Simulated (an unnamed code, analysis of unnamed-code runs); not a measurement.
**Capture and optical transitions at vanadium_Al in AlP (F-43m) (0/−1)**

Aim: the energy curves of two charge states of vanadium_Al in AlP (F-43m) along the line between their structures, and what follows for transitions and capture. Model: a cell of 64 host atoms with 1 Al taken out and 1 V put in, both states relaxed beforehand.

Main program and level: unnamed code; plane-wave PAW DFT, PBE+U (4 eV); two charge states of a defect supercell on the line between their minima, with what follows for optical transitions and capture.

Most raw output is cut from this account.

In doubt: warnings of the run leave room for a lower electronic state (unnamed code), so energies may not be the lowest and differences between runs may mislead.

## Step 1: The structure

The cell holds 64 atoms: 31 Al, 32 P and 1 V. Cell: a = 11.014 Å, b = 11.014 Å, c = 11.014 Å, α = 90.0°, β = 90.0°, γ = 90.0°. It derives from AlP (space group F-43m). Nearest the centre at fractional (0.500, 0.500, 0.500): V57 at 0.13 Å, P8 at 2.44 Å, P31 at 2.45 Å, P53 at 2.45 Å, P46 at 2.61 Å, Al12 at 3.88 Å, Al34 at 3.88 Å, Al27 at 3.89 Å. The cell carries charge −1.

Known beforehand: the electronic dielectric constant, 8.12, and the static one, 10.38, computed on the host (DFPT, PBE).

The cell's shortest repeat is 11.0 Å.

Found beforehand by place-levels on the two relaxed states: the level (0/−1) lies 1.09 eV above the valence top of a gap of 1.63 eV (PBE+U (4 eV)). Its points were sampled on a finer mesh than the zone-centre runs below, since the zone centre alone misses the host's energy in this cell.

## Step 2: Charge −1 at its own minimum

This point is the zero of the line: the relaxed structure of the state that holds the electron.

File cc0.qm1_M3.l0/input.yaml:

```yaml
crystal:
  lattice:
    - [11.01445075, 0.0, 0.0]
    - [0.0, 0.0, -11.01445075]
    - [0.0, 11.01445075, 0.0]
  atoms:
    - { symbol: Al, position: [-0.00055573, 0.0007856, -0.00057088] }
    - { symbol: Al, position: [-0.00060358, 0.25109031, 0.24987525] }
    - { symbol: Al, position: [0.24965239, 0.00085817, 0.24962814] }
    - { symbol: Al, position: [0.24985672, 0.25105571, -0.00056329] }
    - { symbol: P, position: [0.12384347, 0.12500817, 0.37448096] }
    - { symbol: P, position: [0.12411559, 0.37549182, 0.12412478] }
    - { symbol: P, position: [0.37452334, 0.12494876, 0.12377417] }
    - { symbol: P, position: [0.37075992, 0.37435359, 0.37064509] }
    - { symbol: Al, position: [0.00055299, -0.00019859, 0.49939449] }
    - { symbol: Al, position: [0.00023819, 0.2508992, 0.7493411] }
    - { symbol: Al, position: [0.24983441, 0.0008067, 0.74913686] }
    - { symbol: Al, position: [0.24994629, 0.25150276, 0.49690834] }
    - { symbol: P, position: [0.12493153, 0.12564717, 0.87456867] }
    - { symbol: P, position: [0.12505718, 0.37591641, 0.62433773] }
    - { symbol: P, position: [0.37441281, 0.12629214, 0.62434965] }
    - { symbol: P, position: [0.37442304, 0.37581568, 0.8739262] }
    - { symbol: Al, position: [0.00051801, 0.50081562, 0.00040103] }
    - { symbol: Al, position: [-0.00050405, 0.75058059, 0.24964243] }
    - { symbol: Al, position: [0.24950956, 0.49950113, 0.24943506] }
    - { symbol: Al, position: [0.24964119, 0.7506154, -0.0006514] }
    - { symbol: P, position: [0.12457203, 0.62588299, 0.37432725] }
    - { symbol: P, position: [0.12447059, 0.87582179, 0.12441809] }
    - { symbol: P, position: [0.37428304, 0.62594379, 0.12445026] }
    - { symbol: P, position: [0.37428457, 0.87573775, 0.37428415] }
    - { symbol: Al, position: [-0.0005037, 0.50073573, 0.49946643] }
    - { symbol: Al, position: [-0.00062001, 0.75033545, 0.74910251] }
    - { symbol: Al, position: [0.2499363, 0.50331402, 0.74879978] }
    - { symbol: Al, position: [0.2495733, 0.75070052, 0.50075105] }
    - { symbol: P, position: [0.12380805, 0.62575583, 0.87522195] }
    - { symbol: P, position: [0.12414484, 0.87605649, 0.62469793] }
    - { symbol: P, position: [0.37081908, 0.62949495, 0.62595767] }
    - { symbol: P, position: [0.37449829, 0.87650858, 0.87527206] }
    - { symbol: Al, position: [0.49948247, -0.00016965, 0.00041111] }
    - { symbol: Al, position: [0.49696452, 0.25141706, 0.24984173] }
    - { symbol: Al, position: [0.74920261, 0.00086447, 0.24981678] }
    - { symbol: Al, position: [0.7493911, 0.25094529, 0.00012964] }
    - { symbol: P, position: [0.62440619, 0.12631592, 0.37444063] }
    - { symbol: P, position: [0.62441691, 0.37591035, 0.12501318] }
    - { symbol: P, position: [0.87458811, 0.12570396, 0.12486403] }
    - { symbol: P, position: [0.87384685, 0.37581534, 0.37446905] }
    - { symbol: Al, position: [0.49949879, 0.00069238, 0.4994687] }
    - { symbol: Al, position: [0.50070778, 0.24788448, 0.75229255] }
    - { symbol: Al, position: [0.74939485, 6.996e-05, 0.74931372] }
    - { symbol: Al, position: [0.75224598, 0.24790483, 0.50086327] }
    - { symbol: P, position: [0.62500713, 0.12319516, 0.87702528] }
    - { symbol: P, position: [0.63692022, 0.36308049, 0.63711786] }
    - { symbol: P, position: [0.87714489, 0.12315627, 0.62494224] }
    - { symbol: P, position: [0.87710291, 0.37531874, 0.87700982] }
    - { symbol: Al, position: [0.49948324, 0.50073517, -0.00048697] }
    - { symbol: Al, position: [0.50066501, 0.75089662, 0.24931734] }
    - { symbol: Al, position: [0.74894423, 0.50336631, 0.24979426] }
    - { symbol: Al, position: [0.74920241, 0.75036477, -0.00063322] }
    - { symbol: P, position: [0.62606754, 0.62984397, 0.37036772] }
    - { symbol: P, position: [0.62478154, 0.87616778, 0.12404225] }
    - { symbol: P, position: [0.87539476, 0.62577531, 0.12371705] }
    - { symbol: P, position: [0.87538261, 0.87652537, 0.37442497] }
    - { symbol: V, position: [0.50716708, 0.49350502, 0.50668932], spin: 3.0 }
    - { symbol: Al, position: [0.49695479, 0.75038365, 0.74887464] }
    - { symbol: Al, position: [0.75219972, 0.49939081, 0.75225689] }
    - { symbol: Al, position: [0.748931, 0.75043348, 0.49683825] }
    - { symbol: P, position: [0.62440705, 0.62577078, 0.87391756] }
    - { symbol: P, position: [0.62440624, 0.87520752, 0.62433186] }
    - { symbol: P, position: [0.87383662, 0.62575592, 0.62436211] }
    - { symbol: P, position: [0.87459324, 0.87532706, 0.87452717] }
  host:
    repeats: [2, 2, 2]
    atoms:
      - { symbol: Al, position: [0.0, 0.0, 0.0] }
      - { symbol: Al, position: [0.0, 0.5, 0.5] }
      # ... 6 more atoms of the perfect host
total_charge: -1
basis:
  ecutwfc: 420
  xc_grid: 2
hamiltonian:
  xc: pbe
  hubbard: { sites: [{ species: V, l: d, u_eff: 4.0 }] }
kpoints:
  mp_grid: { grid: [1, 1, 1] }
magnetization:
  spin_polarized: true
  initial_magnetization: 3
  spin_locking: { lock_magnetization: hard }
scf:
  occupations: { method: fermi_dirac, width: 0.01 }
  max_iter: 100
output:
  forces: true
  charged_corrections:
    epsilon: 8.12
    static_epsilon: 10.38
    defect_position: [0.5, 0.5, 0.5]
  eigenvalues: true
checkpoint:
  read: "../qm1_M3.relax_smeared.run"
  write: "../cc0.qm1_M3.l0.run"
  compress: false
  write_wavefunctions: false
  write_every: 100000
```

Launch:

```bash
$ dft run input.yaml --threads 4 --pin off --max-ram 7536MiB --backend cpu --events-out ev --progress --plain --runs-dir out
```

Wall time 9.8 s (4 threads of Arm Neoverse V1, shared host); peak memory 1.7 GiB.

## Step 3: Single points along the line

To see how much energy the lattice takes up, both states are solved on one line of structures that joins their minima and runs past them.

Structures on the straight line R(λ) = R₀ + λ (R₁ − R₀), with the centre of mass held: λ = 0 is the minimum of charge −1, λ = 1 that of charge 0. Each run starts from a saved state.

One of them, charge 0, moment 2, at λ = -0.4:

The input cc0.q0_M2.lm0.4/input.yaml repeats cc0.qm1_M3.l0/input.yaml but for the atoms, which stand at λ = -0.4, and these sections:

```yaml
magnetization:
  spin_polarized: true
  initial_magnetization: 2
  spin_locking: { lock_magnetization: hard }
output:
  forces: true
  charged_corrections:
    epsilon: 8.12
    static_epsilon: 10.38
    defect_position: [0.5, 0.5, 0.5]
checkpoint:
  read: "../q0_M2.relax_smeared.run"
  write: "../cc0.q0_M2.lm0.4.run"
  compress: false
  write_wavefunctions: false
  write_every: 100000
```

Left out against it: total_charge.

Elapsed: 29 s, on 4 threads; peak memory 1.8 GiB.

One of them, charge −1, moment 3, at λ = -0.4:

The input cc0.qm1_M3.lm0.4/input.yaml has the atoms of cc0.q0_M2.lm0.4/input.yaml; these sections differ:

```yaml
total_charge: -1
magnetization:
  spin_polarized: true
  initial_magnetization: 3
  spin_locking: { lock_magnetization: hard }
checkpoint:
  read: "../qm1_M3.relax_smeared.run"
  write: "../cc0.qm1_M3.lm0.4.run"
  compress: false
  write_wavefunctions: false
  write_every: 100000
```

Elapsed: 25 s, on 4 threads; peak memory 1.8 GiB.

Energies over each state's lowest point (eV):

```csv
λ,Q (amu½ Å),"charge 0, moment 2","charge −1, moment 3"
-0.4,-0.633,0.3220,0.0258
0,0.000,0.1658,0.0000
0.5,0.791,0.0418,0.0367
1,1.583,0.0000,0.1478
1.4,2.216,0.0270,0.2866
```

The 10 points took 6.1 min together, 26 s each at the median.

On a common scale the upper curve is charge 0 with an electron at the conduction bottom, so its minimum is set 0.54 eV (gap less level) over that of charge −1.

## Step 4: Analysis of the line

Each curve is fitted by a parabola E = ½ Ω² Q² through its own minimum; ħΩ is the phonon energy of the one effective mode and S = relaxation energy / ħΩ its Huang–Rhys factor.

ΔQ = 1.583 amu½ Å, ΔR = 0.267 Å, so the mode's mass is 35.1 amu. Point groups read at 0.1 Å tolerance: 3m (lower state), -43m (upper state).

```csv
state,ħΩ (meV),relaxation energy (eV),S,largest miss of the parabola (meV)
"charge 0, moment 2",23.4,0.166,7.07,1.1
"charge −1, moment 3",22.1,0.148,6.68,2.4
```

Move from the lower to the upper state's minimum by atom:

```csv
atom,x (Å),y (Å),z (Å),size
P46,-0.102,-0.105,-0.105,0.180
V57,-0.079,-0.075,-0.075,0.132
Al12,-0.009,0.033,0.023,0.041
Al34,0.033,-0.009,0.022,0.041
Al27,-0.009,0.022,0.033,0.041
Al60,0.021,0.034,-0.008,0.041
Al51,0.021,-0.008,0.034,0.041
Al58,0.034,0.021,-0.009,0.041
P53,0.017,0.020,0.020,0.033
P8,0.017,0.017,0.019,0.031
P31,0.016,0.018,0.016,0.029
Al42,-0.009,-0.017,-0.017,0.026
```

## Step 5: Vertical changes of charge, corrected

In an optical transition the ions can't follow, so only the electrons screen the change of charge; place-levels corrects the end points with that in mind.

File cc0.vertical.yaml:

```yaml
host:
  run: host.relax.run
  levels_from: { run: edges.relax.run }
states: [q0_M2.relax_smeared.run, qm1_M3.relax_smeared.run, q0_M0.relax_smeared.run]
vertical:
  - { from: cc0.q0_M2.l1.run, to: cc0.qm1_M3.l1.run, alignment: { sites: { defect_position: [0.5, 0.5, 0.5] } } }
  - { from: cc0.qm1_M3.l0.run, to: cc0.q0_M2.l0.run, alignment: { sites: { defect_position: [0.5, 0.5, 0.5] } } }
epsilon: 8.12
static_epsilon: 10.38
geometry_from:
  cc0.q0_M2.l1.run: q0_M2.relax_smeared.run
  cc0.qm1_M3.l0.run: qm1_M3.relax_smeared.run
```

Launch:

```bash
$ dft place-levels cc0.vertical.yaml -- --threads 4 --pin off --max-ram 7536MiB
```

Elapsed: 0.4 s, on 4 threads.

These are zone-centre runs, so they carry the sampling error that the finer mesh removed from the level.

Vertical changes of charge, corrected (eV). The first two columns give the cost with the electron taken from or given to that edge; the vertical level is the first column, with its sign turned where an electron leaves. One-particle levels count from the valence top, with their correction in brackets; a star marks one that the program finds not clear of the host's bands.

```csv
charges,"cost, electron at the valence top","cost, electron at the conduction bottom",correction,"one-particle level, first charge",second charge
0 to −1,1.44,-0.20,0.13,1.48 (-0.07),1.52 (+0.33)
−1 to 0,-1.04,0.60,-0.04,1.16 (+0.24),1.19 (-0.15)
```

## Step 6: Orbitals for the electron–phonon coupling

The coupling needs overlaps of orbitals at neighbouring structures, which the program takes from norm-conserving runs with a tight threshold. They are made at the minimum of charge 0, the less charged state, and at four steps along the line, two short and two twice as long. The cutoff is set under the files' recommended 1143 eV to save time; its effect on the coupling is not tested here.

The input cc0.nc0/input.yaml repeats cc0.qm1_M3.l0/input.yaml but for the atoms, which stand at that minimum, and these sections:

```yaml
crystal:
  symmetry: { detect: false }
basis:
  xc_grid: 2
  ecutwfc: 820
hamiltonian:
  xc: pbe
  hubbard: { sites: [{ species: V, l: d, u_eff: 4.0 }] }
  pseudopotentials: { kind: nc }
magnetization:
  spin_polarized: true
  initial_magnetization: 2
  spin_locking: { lock_magnetization: hard }
scf:
  occupations: { method: fermi_dirac, width: 0.01 }
  max_iter: 120
  lower_state_search: "off"
  n_extra_bands: 62
  convergence: { dr2_threshold: "1.0e-12 eV" }
output:
  orbitals: { bands: [v30, c30], seedname: "../cc0.nc0" }
  eigenstates: { localisation: true }
checkpoint:
  write: "../cc0.nc0.run"
  compress: false
  write_wavefunctions: true
  write_every: 100000
```

Left out against it: total_charge and crystal.host.

Launch:

```bash
$ dft run input.yaml --threads 4 --pin off --max-ram 7536MiB --backend cpu --events-out ev --progress --plain --runs-dir out
```

The job ended after 88 s (4 threads; peak memory 3.9 GiB).

Levels next to the filling edge (bands from 0):

```csv
spin,band,energy (eV),occupation,spread over (atoms)
down,126,4.242,1.00,13.9
down,127,4.242,1.00,15.0
down,128,4.242,1.00,14.1
down,129,4.859,1.00,49.2
down,130,4.859,1.00,49.2
down,131,4.859,1.00,49.2
down,132,6.507,0.00,58.8
down,133,6.507,0.00,58.9
down,134,6.507,0.00,58.9
down,135,7.317,0.00,57.6
down,136,7.317,0.00,57.6
up,128,4.152,1.00,42.0
up,129,4.359,1.00,26.1
up,130,4.359,1.00,26.1
up,131,4.810,1.00,46.7
up,132,4.810,1.00,46.6
up,133,4.810,1.00,46.6
up,134,6.325,0.00,12.7
up,135,6.325,0.00,12.7
up,136,6.325,0.00,12.7
up,137,6.844,0.00,9.5
up,138,6.844,0.00,9.5
```

The displaced runs:

```csv
Q (amu½ Å),outcome,energy less the first (meV),time
-0.2104,converged,2.51,84 s
-0.1052,converged,0.52,84 s
0.1052,converged,0.96,92 s
0.2104,converged,3.40,90 s
```

## Step 7: The coupling

The slope of the matrix element between the defect level and the band-edge states, along the line, is the coupling that drives capture.

File cc0.yaml:

```yaml
reference: cc0.nc0.orbitals
displaced: [cc0.nc1.orbitals, cc0.nc2.orbitals, cc0.nc3.orbitals, cc0.nc4.orbitals]
states: [v8, c8]
```

Launch:

```bash
$ dft overlap-orbitals cc0.yaml
```

The job ended after 0.37 s (4 threads).

W = d⟨defect|H|band⟩/dQ in eV amu⁻½ Å⁻¹, root mean square over the states named: the first spread-out states under and over the defect level, with partners within 0.06 eV, five at most; they need not be the host's band edges:

```csv
carrier,spin,defect level,edge states,|W|,|W| with the projectors' correction,fit error,slope of the defect level (same unit)
hole,up,c2,c1 v1 v2,0.00788,not made,9.4e-6,0.054
```

The largest couplings of the defect level to single states of the window: c5 (+0.52 eV) 0.048, c7 (+0.52 eV) 0.018, v1 (-1.51 eV) 0.013, v6 (-2.17 eV) 0.010, v5 (-2.17 eV) 0.0087.

## Step 8: Masses of the carriers

A charged centre draws or repels the carrier, by a factor that depends on its mass.

File masses/input.yaml:

```yaml
crystal:
  lattice:
    - [0.0, 2.7536126869, 2.7536126869]
    - [2.7536126869, 0.0, 2.7536126869]
    - [2.7536126869, 2.7536126869, 0.0]
  atoms:
    - { symbol: Al, position: [0.0, 0.0, 0.0] }
    - { symbol: P, position: [0.25, 0.25, 0.25] }
basis:
  ecutwfc: 420
  xc_grid: 2
hamiltonian:
  xc: pbe
kpoints:
  mp_grid: { grid: [9, 9, 9] }
scf:
  occupations: { method: fixed }
  n_extra_bands: 6
  self_checks: high
output:
  eigenstates:
    kpoints:
      - [0.0, 0.0, 0.0]
      - [0.0, 0.01314753, 0.01314753]
      - [0.0, -0.01314753, -0.01314753]
      - [0.01314753, 0.0, 0.01314753]
      - [-0.01314753, 0.0, -0.01314753]
      - [0.01314753, 0.01314753, 0.0]
      - [-0.01314753, -0.01314753, 0.0]
      - [0.0, 0.5, 0.5]
      - [0.0, 0.51314753, 0.51314753]
      - [0.0, 0.48685247, 0.48685247]
      - [0.01314753, 0.5, 0.51314753]
      - [-0.01314753, 0.5, 0.48685247]
      - [0.01314753, 0.51314753, 0.5]
      - [-0.01314753, 0.48685247, 0.5]
checkpoint:
  read: "../edges.run"
```

Launch:

```bash
$ dft run input.yaml --threads 4 --pin off --max-ram 7536MiB --backend cpu --events-out ev --progress --plain --runs-dir out
```

Elapsed: 0.59 s, on 4 threads; peak memory 0.28 GiB; 1.8 s of CPU time.

Second differences of the edge levels at 0.03 Å⁻¹, averaged as inverse masses over directions and degenerate bands, give 0.33 mₑ for electrons and 0.35 mₑ for holes (no spin–orbit coupling). They enter the Sommerfeld factor and the thermal velocity alone.

## Step 9: Capture of a hole, charge −1 to 0

The curves, the energy released (the level) and the coupling give the rate of capture by emission of many phonons. The lines are broadened by 0.8 of the final state's quantum from a parabola through all points (the command fits its own curves, starred points included); the degeneracy counts equivalent final structures from the two point groups; the ions beyond the cell enter as one more mode, at the host's longitudinal optical energy from its linear-response run.

File cc0.hole.yaml:

```yaml
curves:
  runs:
    initial: [cc0.qm1_M3.lm0.4.run, cc0.qm1_M3.l0.run, cc0.qm1_M3.l0.5.run, cc0.qm1_M3.l1.run, cc0.qm1_M3.l1.4.run]
    final: [cc0.q0_M2.lm0.4.run, cc0.q0_M2.l0.run, cc0.q0_M2.l0.5.run, cc0.q0_M2.l1.run, cc0.q0_M2.l1.4.run]
    polar_host:
      electronic_epsilon: 8.12
      static_epsilon: 10.38
      phonon_energy: "59.8 meV"
energy_released: "1.091 eV"
coupling: 0.00788
coupling_at: final
degeneracy: 1
carrier:
  effective_mass: 0.345
  charge_ratio: -1
  epsilon: 10.38
temperatures: [100, 150, 200, 250, 300, 700]
broadening: "18.8 meV"
```

Launch:

```bash
$ dft capture-carriers cc0.hole.yaml
```

Wall time 0.59 s (4 threads).

The same call with one choice changed, at 300 K:

```csv
change,C (cm³/s),ratio to the first
none,3.85e-15,1
a broadening of 0.5 phonon quanta,3.43e-15,0.89
the coupling taken at the initial minimum (wrong on purpose),1.40e-15,0.36
"1.291 eV released, off the level's value on purpose (wrong on purpose)",3.54e-18,9.2e-4
```

## Step 10: Results

```json
{
  "level (0/minus 1) above the valence top": "1.09 eV",
  "ΔQ": "1.58 amu½ Å",
  "relaxation energy of charge 0": "0.17 eV",
  "relaxation energy of charge minus 1": "0.15 eV",
  "effective phonon of charge minus 1": "22 meV",
  "Huang–Rhys factor of charge minus 1": "6.7",
  "vertical level, 0 to minus 1": "1.44 eV above the valence top",
  "vertical level, minus 1 to 0": "1.04 eV above the valence top",
  "coupling to the filled band states c1 v1 v2": "0.0079 eV amu⁻½ Å⁻¹",
  "capture coefficient for a hole at 300 K": "3.9e-15 cm³/s"
}
```

A change of charge 0/−1 moves the atoms by ΔQ = 1.58 amu½ Å and the cell's lattice takes up 0.17 eV (charge 0) and 0.15 eV (charge −1). From the lower to the upper state's minimum the largest moves are 0.13 to 0.18 Å, by 1 P and 1 V atoms, 0.1 to 2.6 Å from the defect's centre. From the cell's curves alone, an electron falling from the conduction bottom emits at 0.39 eV, and lifting it back takes 0.71 eV. For 0 to −1, the corrected one-particle levels (1.48 and 1.52 eV) miss the vertical level from total energies (1.44 eV) by up to 0.08 eV, so the generalised Koopmans condition holds within the error of the corrections. For −1 to 0, the corrected one-particle levels (1.16 and 1.19 eV) miss the vertical level from total energies (1.04 eV) by up to 0.15 eV; PBE+U (4 eV)'s curvature in the occupation and the error of the finite-size corrections both go into that miss. At the zone centre alone the level lies at 1.25 eV, against 1.09 eV on the finer mesh; the vertical levels belong to the first, so they are off by about as much. The hole coefficient changes by a factor of 0.89 with a broadening of 0.5 phonon quanta. Capture of a hole releases 1.09 eV; the fitted curves cross only beyond the computed points (the host's polar mode, which takes up energy too, isn't in these curves), and C is 3.9e-15 cm³/s at 300 K: below radiative capture (about 1e-13 cm³/s). One coordinate stands for all modes. Where the curves cross high up or not at all, a rate falls steeply with the energy released, so the functional's gap error can move it by orders of magnitude. Ions beyond the cell can't answer the change of charge, so relaxation energies and S on the line, which come from uncorrected cell energies, are too small in ionic hosts, in small cells by a factor that can pass two. The runs told in this session's steps took 13 min of wall time together, on 4 threads. Limits: sampling at the zone centre alone can move energies of charged and open-shell states by tenths of an eV or more in cells of this size; the impurity's levels and spin depend on the U chosen (V d 4.0 eV).

[Logs are printed without paths, hosts, clocks, repeated set-up lines and the standing remarks that a program may print on its own settings, such as how far it seeks lower states.]

[Hosts, paths, dates, database ids (printed as entryN), source tags and the programs' standing remarks are cut or masked in the printed files.]

[For some hosts the program warned that the k-mesh of the response run may be too coarse for force constants and the static dielectric constant; such warnings are not shown here.]
